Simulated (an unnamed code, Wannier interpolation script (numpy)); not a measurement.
# AlFe: Hall response at cheaper and tighter settings

Aim: repeat the whole chain for AlFe with tighter settings, and see what each step buys.

Calculated with the unnamed code; PBE, plane waves, spinors with spin–orbit coupling; Wannier interpolation.

## 1. The structure

The structure is cubic, space group Pm-3m (No. 221). The conventional cell has a = 2.910 Å, b = 2.910 Å, c = 2.910 Å, α = 90.00°, β = 90.00°, γ = 90.00°. Nearest to Al lie 8 Fe at 2.52 Å. Fe has 8 Al at 2.52 Å nearest. Farther neighbours are not listed.

As a file:

```cif
data_structure
_symmetry_space_group_name_H-M 'P 1'
_symmetry_Int_Tables_number 1
_cell_length_a 2.9100
_cell_length_b 2.9100
_cell_length_c 2.9100
_cell_angle_alpha 90.000
_cell_angle_beta 90.000
_cell_angle_gamma 90.000
_cell_volume 24.64
loop_
_atom_site_label
_atom_site_type_symbol
_atom_site_fract_x
_atom_site_fract_y
_atom_site_fract_z
_atom_site_occupancy
Al1 Al 0.00000 0.00000 0.00000 1
Fe2 Fe 0.50000 0.50000 0.50000 1
```

The cell is taken from the Crystallography Open Database. 

## 2. SCF on spinors, the unnamed code

Anomalous and spin Hall currents need spin–orbit coupling here, so the states are spinors from the start. The run fixes the density and the energy scale for the windows of the Wannier step. With the coupling on, the direction of the moments lowers the symmetry and decides which components may be finite. A path through the zone is solved too, as a test for the model.

Starting order: parallel moments, majority spin along (0.00, 0.00, 1.00).

Contents of input.yaml:

```yaml
crystal:
  lattice:
    - [2.91, 0.0, 0.0]
    - [0.0, 2.91, 0.0]
    - [0.0, 0.0, 2.91]
  atoms:
    - { symbol: Al, position: [0.0, 0.0, 0.0] }
    - { symbol: Fe, position: [0.5, 0.5, 0.5], spin: 2.8, spin_axis: [0.0, 0.0, 1.0] }
kpoints:
  mp_grid: { grid: [6, 6, 6] }
  band_path:
    path:
      - [0.0, 0.0, 0.0]
      - [0.0, 0.5, 0.0]
      - [0.5, 0.5, 0.0]
      - [0.0, 0.0, 0.0]
      - [0.5, 0.5, 0.5]
      - [0.0, 0.5, 0.0]
    npoints: 15
scf:
  occupations: { method: fermi_dirac, width: 0.05 }
  n_extra_bands: 17
  max_iter: 120
hamiltonian:
  xc: pbe
  pseudopotentials: { kind: nc_fr }
magnetization:
  noncollinear: true
  spin_orbit: true
basis:
  ecutwfc: 860.0
output:
  write_bands: true
  eigenvalues: true
checkpoint:
  write: ck
```

Command:

```sh
> dft run input.yaml --threads 2 --pin off --max-ram 5120MiB --backend cpu --events-out ev --progress --plain --runs-dir out
```

Numbers of over 12 decimals in the logs are rounded to 6 here.

The program printed:

```text
Warning: basis.ecutwfc = 860 eV is below the records' recommended 1224.512381 eV, and the density's cutoff is lower with it unless basis.ecutrho_ratio is high enough to keep the records' density cutoff: compare with a run at a higher cutoff
scf.n_extra_bands = 17 over 19 filled bands (N_el = 19.0): the run solves 36 bands
Engine: dft, aarch64-unknown-linux-gnu
Pseudopotentials: kind: nc_fr
[...]
k-point 0: bands = [... 15 lower, 13.0033, 13.0315, 13.9893, 14.0196, 14.0501, 19.5075, 19.5144, 19.6173, ... 13 higher]
  k-point 1: bands = [... 15 lower, 12.7427, 13.0097, 13.6518, 13.7121, 14.0297, 16.8833, 17.0255, 20.2391, ... 13 higher]
  k-point 2: bands = [... 15 lower, 12.2949, 13.0324, 13.1400, 13.2071, 14.0670, 14.6823, 15.0805, 22.0269, ... 13 higher]
  k-point 39: bands = [... 15 lower, 13.9130, 14.4602, 14.4613, 16.2865, 16.3031, 16.4106, 16.4320, 16.4480, ... 13 higher]
[key lines of the parts left out:]
SCF converged after 27 iterations
Magnetization: |M| = 0.7460 μB,  M = (+0.0000, +0.0000, +0.7460) μB
Free energy (F): -3472.693130 eV
Fermi energy:    13.495528 eV
```

Wall time 70 s (2 threads of Arm Neoverse N1, shared host); peak memory 0.41 GiB; 2.3 min of CPU time.

Numbers from this step:

```yaml
fermi_energy: 13.50 eV
magnetization: 0.7460 μB
```

The largest moment ends at 0.74 μB, far under the largest typed one.

The cutoff lies under the one recommended for these potentials, to save time; total energies need not be converged at it.

## 3. The Wannier set

The dense sums are done on a tight-binding model made from this coarse mesh. The frozen window covers the Fermi energy, where the model has to be best; the outer window reaches high to give the trial orbitals states to project on.

Trial orbitals: Al 3s, Al 3p, Fe 4s, Fe 4p and Fe 3d (26 spinor functions). The windows are counted from the Fermi energy of the run before: outer to 46.6 eV above it, frozen to 2.0 eV.

input.yaml, the sections that differ from step 2:

```yaml
kpoints:
  mp_grid: { grid: [6, 6, 6] }
checkpoint:
  read: ck
  post_process_only: true
output:
  wannier:
    kmesh: [4, 4, 4]
    projections:
      - { species: Al, l: s, shell: 3 }
      - { species: Al, l: p, shell: 3 }
      - { species: Fe, l: s, shell: 4 }
      - { species: Fe, l: p, shell: 4 }
      - { species: Fe, l: d, shell: 3 }
    seedname: w
    disentanglement:
      window: [3.09, 60.13]
      frozen_window: [3.09, 15.5]
      conv_tol: 1.0e-07
      mix: 1.0
    minimise: true
    conv_tol: 1.0e-05
    max_iter: 1500
    write_tb: true
    ahc: { kmesh: [16, 16, 16], sigma_tolerance_s_per_cm: 25.0 }
# crystal, scf, hamiltonian, magnetization, basis: as in step 2
```

The program printed:

```text
[...]
Fe: the file doesn't list 4p, so it is added from the neutral free atom
[...]
Crystal: 2 atoms, lattice volume = 24.642 Å³
Basis set: ecut = 860 eV, 1365 PW (Γ)
Bands: 36, of which v1, the nominal top of the filled ones, is band 19 counted from 1 (18 counted from 0)
Symmetry: 8 space group operations + 8 with time reversal
[...]
k-points: 40 of 216 (time reversal used)
[...]
WARN: <dir> 1542 periodic images of 1492 elements of H(R) lie 4.88e-4 to 1.95e-3 Å beyond their element's nearest image, near the 9.77e-4 Å window within which an element is shared among its images; whether they share it moves the interpolated H(k) by 8.0e-2 eV (Frobenius norm, root mean square over the Brillouin zone); at the model's own mesh points H(k) does not change
[key lines of the parts left out:]
Magnetization: |M| = 0.7460 μB,  M = (-0.0000, -0.0000, +0.7460) μB
Free energy (F): -3472.693130 eV
Fermi energy:    13.495528 eV
```

Elapsed: 2.5 min, on 2 threads; peak memory 0.55 GiB.

Read from the output:

* gauge-invariant spread: 16.34 Å²
* total spread: 21.50 Å²
* line searches of the spread: 72
* subspace iterations: 44
* mean miss of frozen states between mesh points: 0.03175 eV

The run warns that some states missed the solver's threshold; the test on the path below shows whether that reached the model.

## 4. Sums over the zone

The Berry curvature peaks sharply where spin–orbit coupling splits states near the Fermi energy, so the sum is repeated on finer meshes, and a temperature smooths the occupation step.

A script picks the subspace from the projections, lowers the spread by a short descent, and takes spin and orbital operators from the orthonormalised projections. Pairs of states closer than 0.02 eV are damped in the spin and orbital sums (the key broadening serves the optics alone). Meshes are rounded to multiples of the Wannier mesh, and the results are averaged over the point group, which imposes its zeros and equalities. The tops of the windows are set anew from the energies on the Wannier mesh. The key l_leaves_out drops the listed p shells from the orbital operator. Vectors are given as (σ_yz, σ_zx, σ_xy). The axis is that of the majority spin, which the programs print as a positive magnetization (up less down electrons); the magnetic moment of electrons points against their spin, so papers that count along it give the other sign.

Contents of berry.in:

```
seed = w
model = projections
fermi_energy = 13.49553
temperature = 200
threads = 2
electrons = 11
moments = -0.000 0.000 -0.011  -0.000 0.000 0.745
meshes = 20 20 20  40 40 40  60 60 60
reduce_mesh = true
outer_window = 3.09 60.11
frozen_window = 3.09 15.50
subspace_iterations = 15
spread_steps = 150
start = atomic
l_leaves_out = 4  # p shells of the metals
broadening = 0.1
plane = -0.0 -0.5 -0.5  0 1 0  0 0 1
plane_points = 61
node_window = 0.2
node_mesh = 14
tight_binding_limit = true
bands_file = bands.tsv
path = 0 0 0  0 0.5 0  0.5 0.5 0  0 0 0  0.5 0.5 0.5  0 0.5 0
check_window = 1.5
```

Command:

```sh
> python berry.py berry.in
```

The program printed:

```text
Wannier interpolation of Berry-phase quantities

 bands 79, functions 26, k-points 64 (4 4 4), neighbours 6
 states in the outer window: 58 to 70; frozen: 10 to 14
 subspace: Omega_I = 16.1739 A^2 after 15 iterations; least singular value of the projections 1.06e-01; spread descent 43 steps; share on the trial orbitals 0.9767
 total spread 27.0174 A^2
   n      centre (A)                     spread (A^2)
   1    0.0000    0.0000    0.0000     1.1685
   2    0.0000    0.0000    0.0000     1.1603
   3    0.0000    0.0000    0.0000     1.1837
   4    0.0000    0.0000    0.0000     1.1796
   5    0.0000    0.0000    0.0000     1.1839
   6    0.0000    0.0000    0.0000     1.1798
[...]
sums are averaged over 16 operations of the point group (8 with time reversal)
 Fermi level of the model for 11 electrons at 200 K: 13.4928 eV (-3 meV from the typed one)

 bands on the path within 1.5 eV of the Fermi level: miss against the run's own, r.m.s. 42.3 meV, largest 428 meV (1023 levels)
 model ready after 12 s

 anomalous Hall conductivity at the Fermi level (S/cm)
   mesh            T = 0: yz          zx          xy    |  T: yz          zx          xy       seconds   points summed
   20   20   20          0.0         0.0       -22.7  |         0.0         0.0       -31.4       8.9      8000
   40   40   40          0.0         0.0       192.0  |         0.0         0.0       432.4       8.9      8064
   60   60   60          0.0         0.0       185.6  |         0.0         0.0       195.9      20.1     18432
 mesh 20 20 20: spin Hall z:xy x:yz y:zx      26.9     239.8      79.2; orbital    1287.4    1171.8    1172.6; Nernst   0.000   0.000  -1.515
 mesh 40 40 40: spin Hall z:xy x:yz y:zx      37.2     174.1     157.7; orbital    1077.5     807.6     779.5; Nernst   0.000   0.000  -1.769
 mesh 60 60 60: spin Hall z:xy x:yz y:zx      59.5     206.4     184.0; orbital    1134.9     977.7     948.3; Nernst   0.000   0.000  -0.420
 without the off-diagonal position elements, mesh 40 40 40, at T:         0.0         0.0       434.7
 largest part removed by the averaging on the shifted mesh 20 20 20 (noise of model and mesh): ahc 5, shc 154, ohc 64

 at the Fermi level, T = 200 K: states below 11.001, density of states 2.212 /eV a cell
 anomalous Nernst conductivity yz zx xy (A/(m K)):     0.000     0.000    -0.420
 plasma energies xx yy zz (eV):    5.614    5.614    5.587
 spin moment of the model (muB):    0.000    0.000    0.774
 orbital moment about the atoms (muB):   0.0000   0.0000   0.0575
 spin Hall conductivity ((hbar/e) S/cm); rows current, columns field
   x         0.0        0.0        0.0
             0.0        0.0      206.4
             0.0     -184.0        0.0
   y         0.0        0.0     -206.4
             0.0        0.0        0.0
           184.0        0.0        0.0
   z         0.0       59.5        0.0
           -59.5        0.0        0.0
             0.0        0.0        0.0
 orbital (atom-centred) Hall conductivity ((hbar/e) S/cm); rows current, columns field
   x         0.0        0.0        0.0
             0.0        0.0      977.7
             0.0     -948.3        0.0
   y         0.0        0.0     -977.7
             0.0        0.0        0.0
           948.3        0.0        0.0
   z         0.0     1134.9        0.0
         -1134.9        0.0        0.0
             0.0        0.0        0.0
[...]
curvature map on 61 x 61 points: largest |Omega| x y z (A^2)        0.0        3.6        9.7

 touching points of neighbouring bands within 0.2 eV: 40 found (8 s; the search isn't exhaustive)
    k (fractional)              lower band  E-EF (eV)  Chern number
   0.4894  -0.1060   0.4933       11      -0.006 line or unresolved
  -0.1060   0.4902   0.4945       11      -0.006 line or unresolved
  -0.4892   0.1060  -0.4929       11      -0.006 line or unresolved
   0.1060  -0.4890  -0.4926       11      -0.006 line or unresolved
   0.0109  -0.1916   0.0000       10       0.115 line or unresolved
  -0.1916   0.0109   0.0000       10       0.115 line or unresolved
   0.2359   0.0110   0.0000       10      -0.034 line or unresolved
   0.0110   0.2359   0.0000       10      -0.034 line or unresolved
  -0.1060  -0.4894  -0.4932       11      -0.006 line or unresolved
  -0.4892  -0.1060  -0.4929       11      -0.006 line or unresolved
  -0.3595   0.3595   0.3632       11      -0.144       -1
   0.3595  -0.3595   0.3632       11      -0.144       -1
   0.1709   0.1709   0.1722       11      -0.092 line or unresolved
   0.1061   0.4893   0.4931       11      -0.006 line or unresolved
   0.4897   0.1060   0.4937       11      -0.006 line or unresolved
  -0.1709  -0.1709  -0.1722       11      -0.092 line or unresolved
   0.2263   0.1480  -0.5000       11      -0.036 line or unresolved
   0.1480   0.2263  -0.5000       11      -0.036 line or unresolved
   0.3595   0.3595   0.3632       11      -0.144       -1
   0.3666   0.3666   0.3622       10      -0.140       +1
  -0.4135   0.3660   0.5000        8      -0.020 line or unresolved
   0.3661  -0.4135   0.5000        8      -0.020 line or unresolved
   0.2793   0.0133   0.0000       10      -0.173 line or unresolved
   0.0133   0.2793   0.0000       10      -0.173 line or unresolved
  -0.5000   0.0712   0.4429       11      -0.135 line or unresolved
   0.0712   0.5000   0.4429       11      -0.135 line or unresolved
  -0.1260  -0.2658   0.5000       11      -0.068 line or unresolved
  -0.2658  -0.1260   0.5000       11      -0.068 line or unresolved
   0.5000  -0.0712  -0.4429       11      -0.135 line or unresolved
  -0.0712  -0.5000  -0.4429       11      -0.135 line or unresolved
   0.1709  -0.1709   0.1722       11      -0.092 line or unresolved
  -0.1709   0.1709   0.1722       11      -0.092 line or unresolved
  -0.0976   0.3365  -0.5000       11      -0.117 line or unresolved
   0.3365  -0.0976   0.5000       11      -0.117 line or unresolved
  -0.1292   0.2593   0.5000       11      -0.062 line or unresolved
   0.2593  -0.1292  -0.5000       11      -0.062 line or unresolved
   0.2451   0.0113   0.0000       10      -0.064 line or unresolved
   0.0113   0.2451   0.0000       10      -0.064 line or unresolved
  -0.1709  -0.1709   0.1722       11      -0.092 line or unresolved
   0.1709   0.1709  -0.1722       11      -0.092 line or unresolved

 done after 66 s
```

Wall time 67 s (2 threads); peak memory 0.24 GiB; 1.9 min of CPU time.

The model misses the run's bands near the Fermi energy by more than 50 meV r.m.s. or 400 meV, so its sums are not taken as properties.

Read from the output:

* least singular value of the projections: 0.1065
* miss along the path near the Fermi energy, r.m.s.: 0.04234 eV
* miss along the path near the Fermi energy, largest: 0.4280 eV

## 5. SCF on spinors, the unnamed code

The chain is run anew with the cutoff, the self-consistent mesh, the Wannier mesh and the top of the frozen window raised together, so their effects aren't told apart.

Starting order: parallel moments, majority spin along (0.00, 0.00, 1.00).

input.yaml, the sections that differ from step 3:

```yaml
kpoints:
  mp_grid: { grid: [7, 7, 7] }
  band_path:
    path:
      - [0.0, 0.0, 0.0]
      - [0.0, 0.5, 0.0]
      - [0.5, 0.5, 0.0]
      - [0.0, 0.0, 0.0]
      - [0.5, 0.5, 0.5]
      - [0.0, 0.5, 0.0]
    npoints: 15
basis:
  ecutwfc: 980.0
output:
  write_bands: true
  eigenvalues: true
checkpoint:
  write: ck
# crystal, scf, hamiltonian, magnetization: as in step 3
```

Command:

```sh
> dft run input.yaml --threads 2 --pin off --max-ram 5120MiB --backend cpu --events-out ev --progress --plain --runs-dir out
```

The program printed:

```text
[...]
Crystal: 2 atoms, lattice volume = 24.642 Å³
Basis set: ecut = 980 eV, 1743 PW (Γ)
Bands: 36, of which v1, the nominal top of the filled ones, is band 19 counted from 1 (18 counted from 0)
Symmetry: 8 space group operations + 8 with time reversal
[...]
k-points: 40 of 343 (time reversal used)
[...]
k-point 0: bands = [... 15 lower, 13.0088, 13.0378, 14.0124, 14.0431, 14.0736, 19.5074, 19.5124, 19.6170, ... 13 higher]
  k-point 1: bands = [... 15 lower, 12.8401, 13.0296, 13.7740, 13.8344, 14.0671, 17.3332, 17.4788, 20.0775, ... 13 higher]
  k-point 2: bands = [... 15 lower, 12.4536, 13.0725, 13.3236, 13.3868, 14.1196, 15.0110, 15.4827, 21.4482, ... 13 higher]
  k-point 39: bands = [... 15 lower, 13.4900, 14.1992, 14.2167, 14.7552, 15.0205, 16.4365, 16.4632, 16.6591, ... 13 higher]
[key lines of the parts left out:]
SCF converged after 24 iterations
Magnetization: |M| = 0.8165 μB,  M = (-0.0000, +0.0000, +0.8165) μB
Free energy (F): -3473.638993 eV
Fermi energy:    13.595401 eV
```

Elapsed: 70 s, on 2 threads; peak memory 0.45 GiB.

This step gave:

```
Fermi energy  : 13.60 eV
magnetization : 0.8165 μB
```

The largest moment ends at 0.84 μB, far under the largest typed one.

Against the run before, the free energy moves by -473 meV an atom.

## 6. Wannier functions

The Wannier step is made anew for this run.

Trial orbitals: Al 3s, Al 3p, Fe 4s, Fe 4p and Fe 3d (26 spinor functions). The windows are counted from the Fermi energy of the run before: outer to 46.6 eV above it, frozen to 3.0 eV.

input.yaml, the sections that differ from step 5:

```yaml
kpoints:
  mp_grid: { grid: [7, 7, 7] }
checkpoint:
  read: ck
  post_process_only: true
output:
  wannier:
    kmesh: [5, 5, 5]
    projections:
      - { species: Al, l: s, shell: 3 }
      - { species: Al, l: p, shell: 3 }
      - { species: Fe, l: s, shell: 4 }
      - { species: Fe, l: p, shell: 4 }
      - { species: Fe, l: d, shell: 3 }
    seedname: w
    disentanglement:
      window: [3.08, 60.23]
      frozen_window: [3.08, 16.6]
      conv_tol: 1.0e-07
      mix: 0.5
    minimise: true
    conv_tol: 1.0e-05
    max_iter: 1500
    write_tb: true
    ahc: { kmesh: [15, 15, 15], sigma_tolerance_s_per_cm: 10.0 }
# crystal, scf, hamiltonian, magnetization, basis: as in step 5
```

The program printed:

```text
[...]
Fe: the file doesn't list 4p, so it is added from the neutral free atom
[...]
Crystal: 2 atoms, lattice volume = 24.642 Å³
Basis set: ecut = 980 eV, 1743 PW (Γ)
Bands: 36, of which v1, the nominal top of the filled ones, is band 19 counted from 1 (18 counted from 0)
Symmetry: 8 space group operations + 8 with time reversal
[...]
k-points: 40 of 343 (time reversal used)
[...]
k-point 0: bands = [... 15 lower, 13.0088, 13.0378, 14.0124, 14.0431, 14.0736, 19.5074, 19.5124, 19.6170, ... 13 higher]
  k-point 1: bands = [... 15 lower, 12.8401, 13.0296, 13.7740, 13.8344, 14.0671, 17.3332, 17.4788, 20.0775, ... 13 higher]
  k-point 2: bands = [... 15 lower, 12.4536, 13.0725, 13.3236, 13.3868, 14.1196, 15.0110, 15.4827, 21.4482, ... 13 higher]
  k-point 39: bands = [... 15 lower, 13.4900, 14.1992, 14.2167, 14.7552, 15.0205, 16.4365, 16.4632, 16.6591, ... 13 higher]
[...]
[key lines of the parts left out:]
Magnetization: |M| = 0.8165 μB,  M = (-0.0000, -0.0000, +0.8165) μB
Free energy (F): -3473.638993 eV
Fermi energy:    13.595401 eV
```

Wall time 4.1 min (2 threads); peak memory 0.97 GiB; 8 min of CPU time.

Numbers from this step:

| Quantity | Value |
| --- | --- |
| gauge-invariant spread | 17.53 Å² |
| total spread | 22.96 Å² |
| line searches of the spread | 40 |
| subspace iterations | 109 |
| mean miss of frozen states between mesh points | 0.01300 eV |

The run warns that some states missed the solver's threshold; the test on the path below shows whether that reached the model.

[end of part 1 of 3]

[Logs and program files are shortened in this print: banners, set-up blocks, solver, clock and traceback lines can be left out without a mark of their own.]

[Logs are printed without paths, hosts, clocks, repeated set-up lines and the standing remarks that a program may print on its own settings, such as how far it seeks lower states.]

[Hosts, paths, dates, database ids (printed as entryN), source tags and the programs' standing remarks are cut or masked in the printed files.]

[Where a cell is said to come from a database of computed structures, the database is the Materials Project.]

[Lattice constants of own cells that a recipe calls measured were typed without a cited source.]
